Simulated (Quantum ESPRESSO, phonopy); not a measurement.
# LiBr (Fm-3m): phonons against volume, part 3 of 3

Which modes of LiBr drive its thermal expansion?

Measurements to reproduce:
- volume expansion coefficient 149.4 1e-6/K and heat capacity C_P per formula unit 48.9 J/mol/K near room temperature (given in “High-Throughput Prediction of Finite-Temperature Properties using the Quasi-Harmonic Approximation”, 2016, arXiv:1603.06924)
- volume expansion coefficient 146.7 1e-6/K near room temperature (given in “Descriptors for thermal expansion in solids”, 2017, arXiv:1701.03966)

Quantum ESPRESSO 7.5; DFT PBE+D3(BJ), scalar-relativistic, plane waves, GBRV ultrasoft pseudopotentials.

So far. Step 35 (Lattice dynamics at this volume, V/V0 1.085): The time given is that of the 2 pw.x runs on displaced cells behind this step, not all of which are shown.

### 36. Mode Grüneisen parameters (continued)

The optical frequency at Gamma without the LO-TO term, mode 4 by V/V0:

```
  V/V0  optical frequency at Gamma without the LO-TO term, mode 4 (cm⁻¹)
0.9800                                                               200
1.0000                                                               187
1.0200                                                               175
1.0400                                                               162
1.0600                                                               150
1.0850                                                               135
```

Grüneisen at points, by row:

```
point  branch  frequency (cm⁻¹)  mode Grüneisen parameter
    Γ       4             186.9                      3.34
    Γ       6             344.3                      1.02
    X       1              83.9                      0.56
    X       3               113                      0.47
    X       4             180.1                      4.06
    X       5             183.7                       3.6
    U       1                86                      1.31
    U       2             110.9                      1.26
    U       3             112.7                      0.52
    U       4             198.9                      2.89
    U       5             201.1                      3.23
    U       6             244.7                      1.97
    K       1                86                      1.31
    K       2             110.9                      1.26
    K       3             112.7                      0.52
    K       4             198.9                      2.89
    K       5             201.1                      3.23
    K       6             244.7                      1.97
    L       1              76.2                      2.38
    L       3               136                      1.38
    L       4             213.5                      2.36
    L       6             370.8                      0.96
    W       1              99.5                      1.78
    W       2             106.9                      0.59
    W       4             203.3                      3.09
    W       6             240.3                      1.89
```

### 37. Free-energy fit

This step gave:

* volume expansion coefficient at 300 K: 175.7 1e-6/K
* isothermal bulk modulus at 300 K: 23.12 GPa
* C_P at 300 K: 26.36 J/mol-atom/K
* Grüneisen parameter at 300 K: 2.108

The energy (each curve on its own zero) by volume; values in meV/atom:

```
volume (Å³/atom)  static  F at 0 K  F at 300 K  F at 600 K
          19.064    0.79      3.78         8.9        16.3
          19.453       0      1.76        4.96        9.53
          19.842    0.71      1.28        2.52        4.22
          20.231    2.76       2.2        1.41         0.2
          20.620    6.03      4.32        1.35       -2.94
          21.106    11.6      8.57        2.78       -5.43
```

Phonopy-qha, vinet fit of F(V) at each temperature; no electronic free energy. Qha vinet, by row:

```
T (K)  fitted volume (Å³/atom)  alpha_V (1e-6/K)  B_T (GPa)  C_P (J/mol-atom/K)  Grueneisen
   75                    19.82             69.48      28.89               13.33         1.8
  100                    19.86             92.44      28.42               16.89       1.889
  125                    19.91             109.5      27.88               19.38       1.941
  150                    19.97             122.6      27.29               21.15       1.974
  175                    20.03             133.2      26.67               22.47       1.999
  200                     20.1             142.3      26.02                23.5        2.02
  225                    20.18             150.8      25.34               24.34       2.041
  250                    20.25             158.9      24.63               25.07       2.062
  275                    20.34             167.2      23.89               25.73       2.085
  300                    20.42             175.7      23.12               26.36       2.108
  325                    20.52             184.9      22.32               26.98       2.134
  350                    20.61             194.9      21.48               27.61       2.161
  375                    20.72             205.9      20.62               28.28       2.191
  400                    20.83             218.3      19.72                  29       2.224
```

Volume expansion coefficient, phonopy-qha, Vinet against temperature:

```
temperature (K)  volume expansion coefficient, phonopy-qha, Vinet (1e-6/K)
             75                                                       69.5
            100                                                       92.4
            125                                                        110
            150                                                        123
            175                                                        133
            200                                                        142
            225                                                        151
            250                                                        159
            275                                                        167
            300                                                        176
            325                                                        185
            350                                                        195
            375                                                        206
            400                                                        218
```

The fit gives a volume expansion of 176 × 10⁻⁶/K at 300 K.

### 38. Outcome

- volume expansion coefficient at 300 K: 175.7 1e-6/K
- isothermal bulk modulus at 300 K: 23.12 GPa
- C_P at 300 K: 26.36 J/mol-atom/K
- Grüneisen parameter at 300 K: 2.108
- mean mode Grüneisen parameter at 300 K: 1.90

What this shows: Near room temperature LiBr expands by 176 × 10⁻⁶/K in volume by PBE+D3(BJ), with C_P = 26.4 J/(mol K) per mole of atoms and B_T = 23.1 GPa. The table stops at 400 K because beyond it the fitted volume comes within 1 % of the largest computed cell, where the fit loses its support. C_P at room temperature is 106 % of the classical 3R an atom. A measured volume expansion coefficient near room temperature is 149.4 1e-6/K (arXiv:1603.06924); the calculated 176 1e-6/K differs by +18 %. A measured heat capacity per formula unit near room temperature is 48.9 J/mol/K (arXiv:1603.06924); the calculated 52.7 J/mol/K differs by +8 %. The heat-capacity-weighted Grüneisen parameter goes from 1.63 at 50 K to 1.91 at 800 K. Weighting γ by the density of states and each mode's heat capacity at 300 K, modes below 120 cm⁻¹ give about 34 % of the sum of γC that drives the expansion, those up to 250 cm⁻¹ 58 % and the rest 8 %. Among the labelled points γ is largest for branch 4 at X (180 cm⁻¹, 4.1) and smallest for branch 3 at X (113 cm⁻¹, 0.47).

Wall times in the study that this comes from, which may hold more runs than are used here (PBE+D3(BJ), LiBr, cutoff 45 Ry), on shared hosts:

| program | run | atoms | k-mesh | supercell | hardware | runs | wall time |
| --- | --- | --- | --- | --- | --- | --- | --- |
| Quantum ESPRESSO's pw.x | SCF | 2 | 6×6×6 | – | 4 MPI ranks of Intel Xeon Platinum 8488C (Sapphire Rapids) | 1 | 3.1 s |
| Quantum ESPRESSO's pw.x | cell relaxation | 2 | 8×8×8 | – | 4 MPI ranks of Intel Xeon Platinum 8488C (Sapphire Rapids) | 1 | 16 s |
| Quantum ESPRESSO's pw.x | SCF | 2 | 8×8×8 | – | 4 MPI ranks of Intel Xeon Platinum 8488C (Sapphire Rapids) | 6 | 3.3 to 4.5 s each |
| Quantum ESPRESSO's d3hess.x | Hessian of the dispersion term | 2 | 8×8×8 | – | 1 thread of Intel Xeon Platinum 8488C (Sapphire Rapids) | 6 | 2 to 2.9 s each |
| Quantum ESPRESSO's ph.x | phonons by linear response | 2 | 8×8×8 | – | 4 MPI ranks of Intel Xeon Platinum 8488C (Sapphire Rapids) | 6 | 28 to 39 s each |
| Quantum ESPRESSO's pw.x | SCF | 54 in the unit cell | 2×2×2 | 3×3×3 | 2 MPI ranks of Intel Xeon Platinum 8488C (Sapphire Rapids) | 7 | 20 to 26 min each |

Each time is that of one step. Some steps read the files of earlier runs, which need not all be listed here.

[Logs are printed without paths, hosts, clocks, repeated set-up lines and the standing remarks that a program may print on its own settings, such as how far it seeks lower states.]

[Hosts, paths, dates, database ids (printed as entryN), source tags and the programs' standing remarks are cut or masked in the printed files.]

[A step with changed settings may run another functional than the one named; its input shows which.]

[Pressures of single members of a volume series are the stress at the run's cutoff; with an incomplete basis they can lie off −dE/dV of the same runs, and they are not shown converged.]
